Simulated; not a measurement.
# Where Ge_Si puts its levels in the gap of SiC (F-43m)

Aim: at which Fermi levels does Ge_Si in SiC (F-43m) change its charge? The model is a cell of 54 host atoms with 1 Si taken out and 1 Ge put in.

Main program and level: unnamed code; place-levels on r2SCAN runs: charge-transition levels and formation energies with image-charge correction and potential alignment at the atomic sites; PAW set soft_1.

Experimental background.

For SiC, cubic 3C zincblende (literature value), “Insight into the structural, elastic and electronic properties of a new orthorhombic 6O-SiC polytype” (2020, pmc:7200658) quotes earlier work: band gap (indirect gap) 2.4 eV [literature value; measurement temperature and method not stated].

### Step 1. The structure

The cell holds 54 atoms: 26 Si, 27 C and 1 Ge. Its edges and angles: a = 9.242 Å, b = 9.242 Å, c = 9.242 Å, α = 60.0°, β = 60.0°, γ = 60.0°. It derives from SiC (space group F-43m). Nearest the centre at fractional (0.333, 0.667, 0.667): Ge35 at 0.00 Å, C30 at 1.89 Å, C34 at 1.89 Å, C36 at 1.89 Å, C18 at 1.89 Å, Si25 at 3.08 Å, Si23 at 3.08 Å, Si13 at 3.08 Å.

As a file:

```xyz
54
Lattice="0.0000 6.5349 6.5349 6.5349 0.0000 6.5349 6.5349 6.5349 0.0000" Properties=species:S:1:pos:R:3 pbc="T T T"
Si    0.0000    0.0000    0.0000
C     1.0891    1.0891    1.0891
Si    2.1783    2.1783    0.0000
C     3.2674    3.2674    1.0891
Si    4.3566    4.3566    0.0000
C     5.4457    5.4457    1.0891
Si    2.1783    0.0000    2.1783
C     3.2674    1.0891    3.2674
Si    4.3566    2.1783    2.1783
C     5.4457    3.2674    3.2674
Si    6.5349    4.3566    2.1783
C     7.6240    5.4457    3.2674
Si    4.3566    0.0000    4.3566
C     5.4457    1.0891    5.4457
Si    6.5349    2.1783    4.3566
C     7.6240    3.2674    5.4457
Si    8.7132    4.3566    4.3566
C     9.8023    5.4457    5.4457
Si    0.0000    2.1783    2.1783
C     1.0891    3.2674    3.2674
Si    2.1783    4.3566    2.1783
C     3.2674    5.4457    3.2674
Si    4.3566    6.5349    2.1783
C     5.4457    7.6240    3.2674
Si    2.1783    2.1783    4.3566
C     3.2674    3.2674    5.4457
Si    4.3566    4.3566    4.3566
C     5.4457    5.4457    5.4457
Si    6.5349    6.5349    4.3566
C     7.6240    7.6240    5.4457
Si    4.3566    2.1783    6.5349
C     5.4457    3.2674    7.6240
Si    6.5349    4.3566    6.5349
C     7.6240    5.4457    7.6240
Ge    8.7132    6.5349    6.5349
C     9.8023    7.6240    7.6240
Si    0.0000    4.3566    4.3566
C     1.0891    5.4457    5.4457
Si    2.1783    6.5349    4.3566
C     3.2674    7.6240    5.4457
Si    4.3566    8.7132    4.3566
C     5.4457    9.8023    5.4457
Si    2.1783    4.3566    6.5349
C     3.2674    5.4457    7.6240
Si    4.3566    6.5349    6.5349
C     5.4457    7.6240    7.6240
Si    6.5349    8.7132    6.5349
C     7.6240    9.8023    7.6240
Si    4.3566    4.3566    8.7132
C     5.4457    5.4457    9.8023
Si    6.5349    6.5349    8.7132
C     7.6240    7.6240    9.8023
Si    8.7132    8.7132    8.7132
C     9.8023    9.8023    9.8023
```

The host's dielectric constants go in as inputs: 7.06 for the electrons alone, 10.43 with the ions, computed on the host (DFPT, PBEsol, on the r2SCAN cell), and a cell off the functional's own equilibrium shifts the ionic part.

The cell's shortest repeat is 9.2 Å.

### Step 2. What was run first

Levels follow from differences of total energies between charge states, each relaxed by itself.

Random displacements of about 0.05 Å break the site symmetry at the start, so that the relaxation can reach a distorted minimum if there is one. Forces are taken on a 2×2×2 shifted mesh. The cell holds 1 electron more than the neutral one, with a uniform background that keeps it neutral on the whole. The electron count is odd, so at least one spin is unpaired; this run locks the moment at 1 μB.

The sampling was tested on the host first: at the k-points planned (1x1x1 shifted 0.25 0.25 0.25) its energy lies 0.119 eV an atom from the dense-mesh value, so the final energies take a denser sampling.

One state's input; the others differ in charge, spin, start and seed, and in occupations where the table says so.

Contents of qm1_M1.relax/input.yaml:

```yaml
crystal:
  lattice:
    - [0.0, 2.17829624, 2.17829624]
    - [2.17829624, 0.0, 2.17829624]
    - [2.17829624, 2.17829624, 0.0]
  atoms:
    - { symbol: Si, position: [0.0, 0.0, 0.0] }
    - { symbol: C, position: [0.25, 0.25, 0.25] }
  supercell: [3, 3, 3]
  defects: [{ substitution: { at: 34, symbol: Ge } }]
total_charge: -1
basis:
  ecutwfc: 500
  xc_grid: 2
hamiltonian:
  xc: r2scan
  pseudopotentials: { kind: paw, paw: { folder: soft_1 } }
kpoints:
  mp_grid: { grid: [2, 2, 2], shift: [0.5, 0.5, 0.5] }
magnetization:
  spin_polarized: true
  initial_magnetization: 1
  spin_locking: { lock_magnetization: hard }
scf:
  occupations: { method: fixed }
  max_iter: 80
output:
  forces: true
  charged_corrections: { epsilon: 7.06, static_epsilon: 10.43 }
relax:
  f_tol: 0.02
  max_steps: 80
  random_displacement: { amplitude: 0.05, seed: 5043 }
checkpoint:
  write: "../qm1_M1.relax.run"
  compress: false
  write_wavefunctions: true
  write_every: 100000
```

Run with:

```
> dft run input.yaml --threads 4 --pin off --max-ram 7536MiB --backend cpu --events-out ev --progress --plain --runs-dir out
```

The run of this state that the levels use, under r2SCAN:

Contents of qm1_M1.point/input.yaml:

```yaml
crystal:
  checkpoint: "../qm1_M1.relax.run"
  host: checkpoint
total_charge: -1
basis:
  ecutwfc: 500
  xc_grid: 2
hamiltonian:
  xc: r2scan
  pseudopotentials: { kind: paw, paw: { folder: soft_1 } }
kpoints:
  mp_grid: { grid: [2, 2, 2], shift: [0.5, 0.5, 0.5] }
magnetization:
  spin_polarized: true
  initial_magnetization: 1
  spin_locking: { lock_magnetization: hard }
scf:
  occupations: { method: fixed }
  max_iter: 80
output:
  forces: true
  eigenvalues: true
  charged_corrections:
    epsilon: 7.06
    static_epsilon: 10.43
    defect_position: [0.333333, 0.666667, 0.666667]
  eigenstates: { localisation: true }
  populations: true
  efg: {}
  band_densities: [{ bands: [v1, v1] }, { bands: [c1, c1] }]
  write_density: true
  write_potential: true
  volumetric_format: npy
  elf: true
checkpoint:
  read: "../qm1_M1.relax.run"
  write: "../qm1_M1.point.run"
  compress: false
  write_wavefunctions: false
  write_every: 100000
```

Relaxations under r2SCAN at a 2×2×2 shifted mesh; times on 4 threads of Arm Neoverse V1, shared host:

```tsv
charge	moment (μB)	occupations	outcome	steps	largest displacement against the far atoms (Å)	time
−1	1	fixed	converged	7	0.06	6.7 min
0	0	fixed	converged	5	0.06	2.3 min
+1	1	fixed	converged	5	0.07	6.4 min
```

Single points under r2SCAN at a 2×2×2 shifted mesh; times on 4 threads of Arm Neoverse V1, shared host:

```tsv
charge	moment (μB)	occupations	outcome	time
−1	1	fixed	converged	61 s
0	0	fixed	converged	26 s
+1	1	fixed	converged	54 s
```

Distances (Å) from Ge35 to the nearest atoms after relaxation with r2SCAN:

```tsv
charge	moment (μB)	1.	2.	3.	4.	5.	6.
−1	1	C 1.95	C 1.95	C 1.95	C 1.95	Si 3.09	Si 3.09
0	0	C 1.95	C 1.95	C 1.95	C 1.95	Si 3.09	Si 3.09
+1	1	C 1.94	C 1.95	C 1.95	C 1.96	Si 3.09	Si 3.09
```

### Step 3. place-levels, r2SCAN

A charged cell interacts with its images and the background, and its potential has another zero than the host's. place-levels removes the first by a point-charge model, screened by the static dielectric constant since the ions have relaxed around the charge, and the second by comparing potentials at atoms far from the defect.

The host is a run of the defect-free crystal in the same cutoffs, grids and k-points, so that basis and sampling errors cancel in part in the differences. The host is run in a cell of 2 atoms on a matching mesh. Its band edges are searched through the zone by a band path, so the gap is smaller than, or equal to, that on the mesh. Chemical potentials are energies per atom of Si (diamond) and Ge (diamond), run with the same functional and cutoff.

Contents of levels.point.yaml:

```yaml
host:
  run: host.point.run
states: [qm1_M1.point.run, q0.point.run, qp1_M1.point.run]
geometry_from:
  qm1_M1.point.run: qm1_M1.relax.run
  q0.point.run: q0.relax.run
  qp1_M1.point.run: qp1_M1.relax.run
  host.point.run: host.relax.run
chemical_potentials:
  Si:
    energy: -639.06578
    dataset: <sha256 of the dataset>
  Ge:
    energy: -4302.915218
    dataset: "<sha256 of the dataset>"
epsilon: 7.06
static_epsilon: 10.43
vertical:
  - { from: qm1_M1.point.run, to: qm1_M1.point_neutral.run }
  - { from: qp1_M1.point.run, to: qp1_M1.point_neutral.run }
```

Run with:

```
> dft place-levels levels.point.yaml -- --threads 4 --pin off --max-ram 7536MiB
```

Numbers of over 12 decimals in the logs are rounded to 6 here.

The log of the run:

```text
[... repeated set-up lines and file paths are left out, and long positions are rounded to six places ...]
(+1/0) 0.021 eV beneath the valence edge (-0.278 eV without the band-filling correction), in the valence band
(0/-1) 1.762 eV above the valence edge (+2.497 eV without the band-filling correction), in the conduction band
formation energy of charge +1: +1.438 eV with the Fermi level at the valence edge
formation energy of charge 0: +1.417 eV with the Fermi level at the valence edge
formation energy of charge -1: +3.179 eV with the Fermi level at the valence edge
vertical -1 to 0: no energy, since no alignment is typed
  the change from vertical[0].from (qm1_M1.point.run) to vertical[0].to (qm1_M1.point_neutral.run): by its potential at epsilon 7.06 it stands at 0.856 0.190 0.188, with an rms radius of about 5.8 Å (3.4 3.4 3.3 Å across the planes of the cell's vectors); [...]
vertical +1 to 0: no energy, since no alignment is typed
  the change from vertical[1].from (qp1_M1.point.run) to vertical[1].to (qp1_M1.point_neutral.run): by its potential at epsilon 7.06 it stands at 0.422 0.760 0.766, with an rms radius of about 5.2 Å (3.0 2.9 3.1 Å across the planes of the cell's vectors); [...]
  edges by r2scan, gap 1.710 eV; the host is sampled to repeats of 18.48 Å
  the defect's cells are sampled to repeats of 18.48 Å, like sampling
  charge +1: -27737.4487 eV with its correction of +0.247 eV, at epsilon 10.43, aligned at sites: +0.0048 eV, mean over 19 atomic sites at or beyond 4.62 Å from the defect at [0.3333, 0.6667, 0.6667], with +0.000000 for the charge's moments and without [...]
  charge 0: +0.000 eV for its dipole among its images, +0.000 omitted
  charge -1: -27716.4751 eV with its correction of +0.043 eV, at epsilon 10.43, aligned at sites: +0.1995 eV, mean over 19 atomic sites at or beyond 4.62 Å from the defect at [0.3333, 0.6667, 0.6667], with +0.000000 for the charge's moments and without [...]
  of states[2] (qp1_M1.point.run): it parts from the run at its places by a charge that spreads by about 3.1 Å along one vector (1.3 Å or more is wide), by its potential at epsilon 7.06, taken for that of held ions (one typed too small widens it), where the [...]
  of states[1] (q0.point.run): its alignment with the host at atomic sites is doubtful: the mean over the far sites moves by +0.0523 eV from their farther parts to their nearer, more than 0.05 eV. [...]
  of states[0] (qm1_M1.point.run): it parts from the run at its places by a charge that spreads by about 3.4 Å along one vector (1.3 Å or more is wide), by its potential at epsilon 7.06, taken for that of held ions (one typed too small widens it), where the [...]
  of vertical[0].from (qm1_M1.point.run): stability_check_not_made; [...]
  of vertical[1].from (qp1_M1.point.run): band_overlap_at_count; stability_check_not_made; of the run under geometry_from: band_overlap_at_count; [...]
```

Wall time 0.32 s (4 threads of Arm Neoverse V1, shared host).

Levels between the charges placed, in eV above the valence top:

```tsv
	gap (eV)	(+1/0)	(0/−1)
r2SCAN	1.71	-0.02	1.76
```

Corrections by state:

```tsv
charge	moment (μB)	image terms and alignment (eV)	band filling (eV)	ε used	over the lowest of its charge, as the program ranks them, band filling apart (eV)
+1	1.0	0.247	-0.257	10.43	0.000
0	0.0	0.000	-	-	0.000
−1	1.0	0.043	-0.735	10.43	0.000
```

The charged structures listed were also run neutral, and place-levels reads from each pair, by the potential or the spins, how wide the charge is by which they differ; that can be the carrier of either run.

```tsv
charge	rms radius (Å)	spread where it is widest against the cell (Å)	wide from (Å)	reading
+1	5.2	3.15	1.31	wide
−1	5.8	3.36	1.31	wide
```

The neutral runs of these pairs need not share the spin of the lowest neutral state, and very wide values only mean spread over the cell.

From the program's caveats on the states, each cut to its opening words:

- charge +1 (1 μB): it parts from the run at its places by a charge that spreads by about 3.1 Å along one vector (1.3 Å or more is wide), by its potential at epsilon 7.06, taken [...]
- charge +1 (1 μB): a band-filling correction moves a carrier to the host's band edge, which changes its energy by -0.257 eV
- charge +1 (1 μB): its alignment with the host at atomic sites is doubtful: the mean over the far sites moves by +0.0570 eV from their farther parts to their nearer, more than [...]
- charge +1 (1 μB): filled levels lie above empty ones at the fixed electron count
- charge +1 (1 μB), −1 (1 μB): flagged: stability check not made
- charge 0: its alignment with the host at atomic sites is doubtful: the mean over the far sites moves by +0.0523 eV from their farther parts to their nearer, more than [...]
- charge −1 (1 μB): it parts from the run at its places by a charge that spreads by about 3.4 Å along one vector (1.3 Å or more is wide), by its potential at epsilon 7.06, taken [...]
- charge −1 (1 μB): a band-filling correction moves a carrier to the host's band edge, which changes its energy by -0.735 eV

Formation energies (eV), elemental references (Δμ(Si) = 0.00 eV, Δμ(Ge) = 0.00 eV):

```tsv
charge	Fermi level at the valence top	at the conduction bottom
+1	1.44	3.15
0	1.42	1.42
−1	3.18	1.47
```

### Step 4. Summary of results

| Item | Value |
| --- | --- |
| gap of the host | 1.71 eV (r2SCAN) |
| level (plus 1/0) | 0.02 eV below the valence top (-0.28 eV above the valence top without the band-filling term) |
| level (0/minus 1) | 1.76 eV above the valence top, past the conduction bottom (2.50 eV above the valence top without the band-filling term) |
| lowest of the charges placed, just above the valence top (0.02 eV) | 0 |
| lowest of the charges placed, just below the conduction bottom (0.02 eV) | 0 |
| lowest formation energy at mid-gap of the charges run, elemental references | 1.42 eV |

What this shows: Of the charges placed (−1, 0 and +1), 0 is the lowest from 0.02 eV above the valence top to 0.02 eV below the conduction bottom, a gap of 1.71 eV. States placed: +1 at 1 μB; 0 at 0 μB; −1 at 1 μB. Other spin states or structures, where not listed, weren't placed. The program finds carriers beyond a band edge of the host and adds a band-filling term at charge −1 (-0.73 eV) and +1 (-0.26 eV); steps to such a charge show no bound level, and a defect level inside a band would be read the same way. Ge is taken at its element; compounds, which aren't counted here, bound the chemical potentials and would shift these formation energies. The program doubts the alignment of potentials for at least one state, a sign that the cell is small. Keep in mind: r2SCAN makes the gap too small and tends to spread out bound carriers.

Computed beside measured:

```
                             quantity  measured           r2SCAN
band gap (least gap of the host) (eV)       2.4  1.71 (-0.69 eV)
```

Measured values from pmc:7200658 (2020).

How well it matches: The band gap is off by -0.69 eV: a clear miss. Local and semilocal functionals usually give gaps below the measured ones. Zero-point and thermal motion shift the measured gap.

[Logs are printed without paths, hosts, clocks, repeated set-up lines and the standing remarks that a program may print on its own settings, such as how far it seeks lower states.]

[Hosts, paths, dates, database ids (printed as entryN), source tags and the programs' standing remarks are cut or masked in the printed files.]

[Where a table of states has a column of steps, it counts the stored structures, which are thinned; the runs took as many ionic steps or more.]

[A defect's name tells the site on which it was built; relaxed atoms can leave that site.]

[For some hosts the program warned that the k-mesh of the response run may be too coarse for force constants and the static dielectric constant; such warnings are not shown here.]
